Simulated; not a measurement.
**EuZn2P2: parallel and opposed starts**

Does EuZn2P2 prefer parallel or opposed moments?

Program: an electronic-structure code. Level of theory: LDA with U = 6 eV on Eu f; plane-wave spin-polarised DFT, collinear, default PAW files, self-consistent single point. Results are calculated unless marked as measured.

Experimental background.

For EuZn2P2, trigonal anti-La2O3 (CaAl2Si2) type (Sn-flux-grown single crystal), “Dipolar Magnetic Interactions and A-type Antiferromagnetic Order in the Zintl Phase Insulator EuZn2P2” (2022, arxiv:2203.12739) gives, by magnetisation versus field: moment (saturation moment per Eu, both field directions) 7 μB [saturation moment in the field-polarised state, not the zero-field ordered moment].

**1. Set-up**

The structure is trigonal, space group P-3m1 (No. 164). Conventional cell: a = 4.064 Å, b = 4.064 Å, c = 6.911 Å, α = 90.00°, β = 90.00°, γ = 120.00°. Nearest to Eu lie 6 P at 3.00 Å. Nearest to Zn lie 4 P at 2.44 to 2.51 Å. Nearest to P lie 4 Zn at 2.44 to 2.51 Å and 3 Eu at 3.00 Å. Farther neighbours are not listed.

**2. Run 1 (ferro +)**

The first start has every moment pointing the same way.

input.yaml reads:

```yaml
crystal:
  lattice:
    - [4.0641881185, 0.0, 0.0]
    - [-2.0320940593, 3.5196901564, 0.0]
    - [0.0, 0.0, 6.91072704]
  atoms:
    - { symbol: Eu, position: [0.0, 0.0, 0.0], spin: 7.0 }
    - { symbol: Zn, position: [0.66666667, 0.33333333, 0.36594143] }
    - { symbol: Zn, position: [0.33333333, 0.66666667, 0.63405857] }
    - { symbol: P, position: [0.66666667, 0.33333333, 0.72976618] }
    - { symbol: P, position: [0.33333333, 0.66666667, 0.27023382] }
magnetization:
  spin_polarized: true
kpoints:
  mp_grid: { grid: [12, 12, 8] }
hamiltonian:
  xc: lda
  hubbard: { sites: [{ species: Eu, l: f, u_eff: 6.0 }] }
scf:
  occupations: { method: fermi_dirac, width: 0.1 }
checkpoint:
  write: ground.run
  compress: false
  write_wavefunctions: false
  write_every: 100000
```

On the command line:

```bash
$ dft run input.yaml --threads 4 --pin off --max-ram 8192MiB --backend cpu --events-out ev --progress --plain --runs-dir out
```

Numbers of over 12 decimals in the logs are rounded to 6 here.

Log:

```text
Eu: projections on atomic orbitals take those of the free atom [Kr 4d10] 4f7 5s2 5p6 5d0 6s2, of charge +0.00 (hamiltonian.pseudopotentials.projection_atoms); the dataset's partial waves leave at most 1.0e-3 of an orbital's norm unspanned inside its sphere
Zn: projections on atomic orbitals take those of the free atom [Ar] 3d10 4s2, of charge +0.00 (hamiltonian.pseudopotentials.projection_atoms); the dataset's partial waves leave at most 6.8e-7 of an orbital's norm unspanned inside its sphere
P: projections on atomic orbitals take those of the free atom [Ne] 3s2 3p3, of charge +0.00 (hamiltonian.pseudopotentials.projection_atoms); the dataset's partial waves leave at most 1.0e-7 of an orbital's norm unspanned inside its sphere
Engine: dft, aarch64-unknown-linux-gnu
Pseudopotentials: kind: paw
Pseudopotential: Eu, paw, valence charge 17, recommended cutoff 420 eV (normal), Eu.paw
Pseudopotential: Zn, paw, valence charge 12, recommended cutoff 420 eV (normal), Zn.paw
Pseudopotential: P, paw, valence charge 5, recommended cutoff 420 eV (normal), P.paw
Functional definition: SPW92
  exchange = slater_x
  correlation = pw_c
Crystal: 5 atoms, lattice volume = 98.856 Å³
Basis set: ecut = 420 eV, 1955 PW (Γ)
Bands: 39, of which v1, the nominal top of the filled ones, is band 26 counted from 1 (25 counted from 0)
Symmetry: 12 space group operations
Space group: P-3m1 (ITA 164), of the structure as read, at distance tolerance 4.6e-5 Å
Magnetic group: BNS 164.85 (UNI 1315), of the structure as read, at distance tolerance 4.6e-5 Å
k-points: 131 of 1152
Non-local potential: Eu, projectors of the file, l = 0: 3, l = 1: 2, l = 2: 2, l = 3: 3
Non-local potential: Zn, projectors of the file, l = 0: 2, l = 1: 2, l = 2: 3, l = 3: 1
Non-local potential: P, projectors of the file, l = 0: 2, l = 1: 2, l = 2: 2
PAW form: soft (Blöchl's): semilocal exchange-correlation on the pseudo side does not see the compensation charge
PAW frozen core: Eu, regenerated for the run's functional, and the local potential with it (the file was generated under x = pbe(κ = 0.804, μ = 0.219515), c = pbe(β = 0.066725))
PAW frozen core: Zn, regenerated for the run's functional, and the local potential with it (the file was generated under x = pbe(κ = 0.804, μ = 0.219515), c = pbe(β = 0.066725))
PAW frozen core: P, regenerated for the run's functional, and the local potential with it (the file was generated under x = pbe(κ = 0.804, μ = 0.219515), c = pbe(β = 0.066725))
PAW one-centre angular grid: Eu, 590 points (default); XC on 64 Gauss nodes
PAW one-centre angular grid: Zn, 590 points (default); XC on 64 Gauss nodes
PAW one-centre angular grid: P, 110 points (default); XC on 64 Gauss nodes
Initial density: superposition of atomic densities (chi_scale 0.1, normalization cell, long waves kept (reshape's long-wave potential 0.15 eV rms))
Initial wavefunctions: pseudopotential atomic-orbital guess
Functional: x = slater, c = lda
SCF iter   1: F=—  HF=-16512.282233 eV  |F-HF|=—  |Δ(HF+E_count)|=         —  Δρ=3.76e-2 (↑3.76e-2 ↓2.63e-2)  dr2=2.62e0  dr2_m=4.65e-1  M=6.996 μB ∫|m|=7.084 μB  β_m=0.30  ethr=3.10e-3  ⟨swp⟩=6.8  Hψ=51130  notcnv=0  defer=95
preconditioner: auto → Kerker (q_TF=auto, 2.443 Å⁻¹)  [metal: Δε(μ)=0.080 eV  Ē_g=11.899 eV  σ=0.100 eV  W_gap=0.20  n_scr=22 (ndim 8)  ℏωp=26.1 eV  f_vac=0.000  D(μ)=0.21/eV (n_scr^D=0)]
spin=Collinear: Kerker preconditioning applied to the charge; magnetization (m = ρ↑ − ρ↓) channel mixes plain (no charge-response kernel on spin).
SCF iter   2: F=—  HF=-16512.642321 eV  |F-HF|=—  |Δ(HF+E_count)|=   3.60e-1  Δρ=2.47e-2 (↑2.47e-2 ↓1.84e-2)  dr2=1.29e0  dr2_m=2.10e-1  M=6.998 μB ∫|m|=7.107 μB  β_m=0.51  ethr=3.10e-3  ⟨swp⟩=2.8  Hψ=17106  notcnv=0  defer=1
preconditioner: auto → Resta (q_TF=auto, 2.443 Å⁻¹)  ε∞=5.6  [insulator: Δε(μ)=0.417 eV  Ē_g=12.141 eV  σ=0.100 eV  W_gap=0.59  n_scr=22 (ndim 8)  ℏωp=26.1 eV  f_vac=0.000  D(μ)=0.12/eV (n_scr^D=0)  ε∞_Penn≈5.6]
spin=Collinear: Resta preconditioning applied to the charge; magnetization (m = ρ↑ − ρ↓) channel mixes plain (no charge-response kernel on spin).
SCF iter   3: F=—  HF=-16513.394077 eV  |F-HF|=—  |Δ(HF+E_count)|=   7.52e-1  Δρ=1.09e-2 (↑1.09e-2 ↓5.60e-3)  dr2=2.86e-1  dr2_m=2.16e-2  M=7.000 μB ∫|m|=7.162 μB  β_m=0.61  ethr=2.52e-3  ⟨swp⟩=3.1  Hψ=25835  notcnv=0  defer=3
SCF iter   4: F=—  HF=-16513.494049 eV  |F-HF|=—  |Δ(HF+E_count)|=   1.00e-1  Δρ=2.85e-3 (↑2.83e-3 ↓2.85e-3)  dr2=2.40e-2  dr2_m=1.17e-3  M=7.000 μB ∫|m|=7.167 μB  β_m=0.62  ethr=5.62e-4  ⟨swp⟩=3.8  Hψ=28269  notcnv=0  defer=4
SCF iter   5: F=—  HF=-16513.494746 eV  |F-HF|=—  |Δ(HF+E_count)|=   6.97e-4  Δρ=1.79e-3 (↑1.79e-3 ↓1.21e-3)  dr2=5.67e-3  dr2_m=5.46e-4  M=7.000 μB ∫|m|=7.158 μB  β_m=0.62  ethr=4.71e-5  ⟨swp⟩=2.2  Hψ=20070  notcnv=0
SCF iter   6: F=—  HF=-16513.496626 eV  |F-HF|=—  |Δ(HF+E_count)|=   1.88e-3  Δρ=1.02e-3 (↑1.02e-3 ↓6.82e-4)  dr2=2.44e-3  dr2_m=1.49e-4  M=7.000 μB ∫|m|=7.153 μB  β_m=0.81  ethr=1.11e-5  ⟨swp⟩=2.1  Hψ=17627  notcnv=0  defer=1
SCF iter   7: F=—  HF=-16513.497424 eV  |F-HF|=—  |Δ(HF+E_count)|=   7.98e-4  Δρ=3.79e-4 (↑3.79e-4 ↓2.61e-4)  dr2=5.18e-4  dr2_m=2.23e-5  M=7.000 μB ∫|m|=7.154 μB  β_m=0.82  ethr=4.79e-6  ⟨swp⟩=2.0  Hψ=17613  notcnv=0
SCF iter   8: F=—  HF=-16513.497488 eV  |F-HF|=—  |Δ(HF+E_count)|=   6.38e-5  Δρ=6.26e-5 (↑6.26e-5 ↓5.86e-5)  dr2=3.01e-5  dr2_m=1.13e-7  M=7.000 μB ∫|m|=7.154 μB  β_m=0.91  ethr=1.01e-6  ⟨swp⟩=2.5  Hψ=14697  notcnv=0
Initial density: handed on by an earlier stage of this run
iter 1 solved again at ethr=6.01e-8 eV; its pass at ethr=1.96e-6 eV (dr2=3.06e-5 eV) is discarded
SCF iter   1: F=—  HF=-16513.497505 eV  |F-HF|=—  |Δ(HF+E_count)|=         —  Δρ=9.36e-5 (↑9.36e-5 ↓5.91e-5)  dr2=2.65e-5  dr2_m=2.00e-6  M=7.000 μB ∫|m|=7.153 μB  ethr=6.01e-8  ⟨swp⟩=2.1  Hψ=89357  notcnv=0
iteration 1: the SCF starts in the orbital order of the open f shells that the search before it chose, by its bands or by converging an SCF in each of two, with that order's moments; no other order was found more than 0.2 meV higher (one found slightly lower counts as degenerate)
preconditioner: auto → Kerker (q_TF=auto, 2.443 Å⁻¹)  [metal: Δε(μ)=0.138 eV  Ē_g=12.432 eV  σ=0.100 eV  W_gap=0.30  n_scr=22 (ndim 8)  ℏωp=26.1 eV  f_vac=0.009  D(μ)=0.10/eV (n_scr^D=0)]
spin=Collinear: Kerker preconditioning applied to the charge; magnetization (m = ρ↑ − ρ↓) channel mixes plain (no charge-response kernel on spin).
SCF iter   2: F=—  HF=-16513.497514 eV  |F-HF|=—  |Δ(HF+E_count)|=   9.01e-6  Δρ=6.72e-5 (↑6.72e-5 ↓3.82e-5)  dr2=1.15e-5  dr2_m=4.85e-7  M=7.000 μB ∫|m|=7.153 μB  β_m=0.30  ethr=5.19e-8  ⟨swp⟩=2.0  Hψ=16817  notcnv=0
SCF iter   3: F=—  HF=-16513.497510 eV  |F-HF|=—  |Δ(HF+E_count)|=   3.70e-6  Δρ=1.92e-5 (↑1.92e-5 ↓1.91e-5)  dr2=5.45e-6  dr2_m=5.43e-9  M=7.000 μB ∫|m|=7.153 μB  β_m=0.35  ethr=2.26e-8  ⟨swp⟩=2.5  Hψ=16598  notcnv=0
SCF iter   4: F=—  HF=-16513.497510 eV  |F-HF|=—  |Δ(HF+E_count)|=   7.03e-7  Δρ=1.40e-5 (↑1.40e-5 ↓1.18e-5)  dr2=3.14e-6  dr2_m=2.34e-8  M=7.000 μB ∫|m|=7.153 μB  β_m=0.67  ethr=1.07e-8  ⟨swp⟩=1.0  Hψ=10238  notcnv=0
SCF iter   5: F=—  HF=-16513.497509 eV  |F-HF|=—  |Δ(HF+E_count)|=   6.67e-7  Δρ=6.69e-6 (↑6.69e-6 ↓6.55e-6)  dr2=2.75e-7  dr2_m=3.78e-9  M=7.000 μB ∫|m|=7.153 μB  β_m=0.64  ethr=6.16e-9  ⟨swp⟩=2.2  Hψ=12999  notcnv=0
SCF iter   6: F=-16513.497509 eV  HF=-16513.497509 eV  |F-HF|=7.08e-8  |Δ(HF+E_count)|=   5.26e-8  Δρ=2.93e-6 (↑2.68e-6 ↓2.93e-6)  dr2=8.73e-8  dr2_m=2.11e-10  M=7.000 μB ∫|m|=7.153 μB  ethr=1.96e-10  ⟨swp⟩=6.1  Hψ=38321  notcnv=0
SCF 1 converged in 6 iterations: F = -16513.497509 eV  dr2 = 8.73e-8
  greatest PAW one-centre occupation: 1.000 electrons in one spin orbital (limit 2), on the Eu atom at site 0 (counted from 0), in its partial waves of l = 0
SCF converged after 14 iterations (8 of them in the search for the orbital order of the open f shells)
Magnetization: 6.9996 μB (28.9998 up, 22.0002 down)
Absolute magnetization: 7.1546 μB (∫|ρ↑−ρ↓|, with the PAW one-centre terms)
Spin contamination: 0.0160 ħ² per cell (⟨S²⟩ above its minimum at these occupations)
Per-site moments (μB) at R_I (Å): [(6.850596, 1.237051), (-0.00385705, 1.005632), (-0.00385705, 1.005632), (-0.024782, 1.005632), (-0.024782, 1.005632)]
Free energy (F): -16513.497509 eV
Harris-Foulkes:  -16513.497509 eV  (|F-HF|=7.08e-8)
Internal energy: -16513.493264 eV  (E = F + TS)
E sigma→0 (E₀):  -16513.495386 eV
Entropy (-TS):   -0.004245 eV (-0.849 meV/atom)
Fermi energy:    9.789772 eV
--- Per-component energies (eV) ---
  E_band       = 67.927881
  E_kinetic    = 757.306248
  E_local      = -5651.491151  (includes V_loc(G=0)·N_el)
  E_nonlocal   = 1784.886224
  E_hartree    = 2334.937006
  E_xc         = -570.708569
  E_vxc        = -433.386722  (∫ρ·V_xc dr)
  E_hubbard    = 0.172608  (on-site DFT+U / exact-exchange correction)
  E_vhub       = -20.577296  (the Hubbard potential's part of the band-sum identity)
  E_paw        = -10781.195399  (= ΣΔE_a)
  E_vpaw       = -1038.693372  (= ΣTr[D̂ρ^β])
  E_aug_tail   = -0.000734  (compensation charges beyond the density's cutoff)
  E_ewald      = -4391.883370
  E_core_change = 4.483874  (= ΣΔE_core)
  E_smearing   = -0.004245  (= −TS)
  E_closure    = -0.000000  (closes the sum)
  Σ components = -16513.497509   (vs F -16513.497509, Δ=0.00e0)
--- Band table (eV; the first three rows and the last of 262) ---
  k-point 0 ↑: bands = [... 22 lower, 7.8373, 7.9412, 7.9773, 7.9773, 9.7236, 9.7940, 9.7940, 10.4773, ... 9 higher]
  k-point 1 ↑: bands = [... 22 lower, 7.8376, 7.9412, 8.0405, 8.0405, 9.3173, 9.6847, 9.6847, 10.3040, ... 9 higher]
  k-point 2 ↑: bands = [... 22 lower, 7.8391, 7.9412, 8.1946, 8.1946, 8.6551, 9.4280, 9.4280, 10.1935, ... 9 higher]
  k-point 130 ↓: bands = [... 22 lower, 11.8269, 11.8269, 14.1296, 14.2827, 14.2827, 14.3115, 16.1129, 16.1129, ... 9 higher]
Occupation matrices written to <dir>
```

The job ended after 33 s (4 threads of Arm Neoverse V2, shared host; peak memory 1.1 GiB).

The column dr2 measures how far the density is from self-consistency, as an energy; F and HF (Harris–Foulkes) agree once it is small.

Site moment by atom:

```tsv
atom	site moment (μB)
Eu1	6.85
Zn2	0.00
Zn3	0.00
P4	-0.02
P5	-0.02
```

The run ends ferromagnetic, with moments up to 6.85 μB.

**3. Run 2 (antiferro q=(0,1/2,0) +−)**

Wavevectors q are in fractions of the reciprocal vectors of the first cell as typed.

Opposed moments come next; the k mesh has the same density, so that energies compare.

This order needs a doubled cell of 10 atoms.

input.yaml, the sections that differ from step 2:

```yaml
crystal:
  lattice:
    - [4.0641881185, 0.0, 0.0]
    - [-4.0641881186, 7.0393803128, 0.0]
    - [0.0, 0.0, 6.91072704]
  atoms:
    - { symbol: Eu, position: [0.0, 0.0, 0.0], spin: 7.0 }
    - { symbol: Eu, position: [0.0, 0.5, 0.0], spin: -7.0 }
    - { symbol: Zn, position: [0.66666667, 0.166666665, 0.36594143] }
    - { symbol: Zn, position: [0.66666667, 0.666666665, 0.36594143] }
    - { symbol: Zn, position: [0.33333333, 0.333333335, 0.63405857] }
    - { symbol: Zn, position: [0.33333333, 0.833333335, 0.63405857] }
    - { symbol: P, position: [0.66666667, 0.166666665, 0.72976618] }
    - { symbol: P, position: [0.66666667, 0.666666665, 0.72976618] }
    - { symbol: P, position: [0.33333333, 0.333333335, 0.27023382] }
    - { symbol: P, position: [0.33333333, 0.833333335, 0.27023382] }
kpoints:
  mp_grid: { grid: [12, 6, 8] }
output:
  write_density: true
  write_potential: true
  elf: true
  volumetric_format: npy
# magnetization, hamiltonian, scf, checkpoint: as in step 2
```

Log:

```text
[...]
Crystal: 10 atoms, lattice volume = 197.712 Å³
Basis set: ecut = 420 eV, 3889 PW (Γ)
Bands: 73, of which v1, the nominal top of the filled ones, is band 51 counted from 1 (50 counted from 0)
Symmetry: 4 space group operations
[...]
k-points: 176 of 576
[...]
Starting magnetic order: antiferromagnet; a translation exchanges its spin sublattices: spin-degenerate at every k-point
[...]
SCF iter   1: F=—  HF=-33024.483333 eV  |F-HF|=—  |Δ(HF+E_count)|=         —  Δρ=3.28e-2 (↑3.28e-2 ↓3.28e-2)  dr2=5.29e0  dr2_m=9.42e-1  M=0.000 μB ∫|m|=13.950 μB  β_m=0.30  ethr=3.10e-3  ⟨swp⟩=6.8  Hψ=123292  notcnv=0  defer=209
[...]
SCF iter   7: F=-33026.983579 eV  HF=-33026.983579 eV  |F-HF|=2.00e-8  |Δ(HF+E_count)|=   3.93e-8  Δρ=1.70e-6 (↑1.69e-6 ↓1.70e-6)  dr2=1.37e-8  dr2_m=1.02e-9  M=0.000 μB ∫|m|=14.184 μB  ethr=6.89e-11  ⟨swp⟩=1.9  Hψ=68557  notcnv=0
SCF 1 converged in 7 iterations: F = -33026.983579 eV  dr2 = 1.37e-8
[...]
SCF converged after 15 iterations (8 of them in the search for the orbital order of the open f shells)
Magnetization: 0.0000 μB (51.0000 up, 51.0000 down)
Absolute magnetization: 14.1880 μB (∫|ρ↑−ρ↓|, with the PAW one-centre terms)
[...]
Per-site moments (μB) at R_I (Å): [(6.847724, 1.237051), (-6.847724, 1.237051), (0.00155439, 1.005632), (-0.00155439, 1.005632), (-0.00155439, 1.005632), (0.00155439, 1.005632), (-0.00461909, 1.005632), (0.00461909, 1.005632), (0.00461909, 1.005632), (-0.00461909, 1.005632)]
Free energy (F): -33026.983579 eV
[...]
Internal energy: -33026.976881 eV  (E = F + TS)
E sigma→0 (E₀):  -33026.980230 eV
Entropy (-TS):   -0.006698 eV (-0.670 meV/atom)
Fermi energy:    9.789980 eV
[...]
--- Band table (eV; the first three rows and the last of 352) ---
  k-point 0 ↑: bands = [... 47 lower, 8.0368, 9.6340, 9.6390, 9.6398, 10.0239, 10.3415, 10.8898, 11.4353, ... 18 higher]
  k-point 1 ↑: bands = [... 47 lower, 8.1763, 9.2387, 9.5375, 9.5425, 10.0632, 10.2727, 11.3342, 11.5116, ... 18 higher]
  k-point 2 ↑: bands = [... 47 lower, 8.4047, 8.5841, 9.3022, 9.3059, 10.1417, 10.2216, 11.5464, 11.9970, ... 18 higher]
  k-point 175 ↓: bands = [... 47 lower, 7.9940, 8.0001, 8.0164, 8.4500, 11.2324, 11.3760, 11.5893, 11.6303, ... 18 higher]
Occupation matrices written to <dir>
```

Elapsed: 4.5 min, on 4 threads; peak memory 3.7 GiB.

Site moment by atom:

```tsv
atom	site moment (μB)
Eu1	6.85
Eu2	-6.85
Zn3	0.00
Zn4	0.00
Zn5	0.00
Zn6	0.00
P7	0.00
P8	0.00
P9	0.00
P10	0.00
```

The run ends antiferromagnetic, with moments up to 6.85 μB, 1.14 meV an atom above the first run in free energy.

**4. Energies of the orders**

Lowest of the starts tried; no proof of the ground state. Ranking, by row:

```tsv
typed order	final state	order kept	energy over the lowest (meV an atom)	energy (meV a magnetic atom)	largest moment (μB)	net moment (μB a cell)	atoms
ferro +	ferromagnetic	yes	0	0	6.851	7	5
antiferro q=(0,1/2,0) +-	antiferromagnetic	yes	1.144	5.719	6.848	0	10
```

**5. What came out**

```json
{
 "lowest state found": "ferromagnetic (typed ferro +)",
 "largest site moment in that state": "6.85 μB",
 "net moment a cell in that state": "7 μB",
 "next state": "antiferromagnetic, 5.72 meV a magnetic atom higher"
}
```

**Reading.** Of the runs that finished, the ferromagnetic state from the start «ferro +» lies lowest, with moments up to 6.85 μB, 5.7 meV a magnetic atom below the next, an antiferromagnetic state. The moments on Eu change by no more than 1 % between the orders, so they keep their size.

What this leaves open: Only 2 distinct end states were reached, which is no proof of the ground state: further patterns and wavevectors are not in the ranking. Computed site moments are spin alone, and a bulk measurement is set against the net moment of the parallel state; measured ones hold the orbital part as well. The cell is a computed entry of a database, at its computed volume; whether it is the phase that this substance takes at low temperature was not checked, so the results belong to this structure alone. The 4f shell is half filled, so it carries no orbital moment to first order.

Calculation against experiment:

```
                                     quantity  measured  LDA with U = 6 eV on Eu f
moment (net of the parallel state, a Eu) (μB)         7              7.00 (-0.0 %)
```

Measured values from arxiv:2203.12739 (2022).

Verdict: The moment matches within 0.05 %. No cell relaxation is part of this session.

[Logs and program files are shortened in this print: banners, set-up blocks, solver, clock and traceback lines can be left out without a mark of their own.]

[Logs are printed without paths, hosts, clocks, repeated set-up lines and the standing remarks that a program may print on its own settings, such as how far it seeks lower states.]

[Hosts, paths, dates, database ids (printed as entryN), source tags and the programs' standing remarks are cut or masked in the printed files.]

[Where a cell is said to come from a database of computed structures, the database is the Materials Project.]
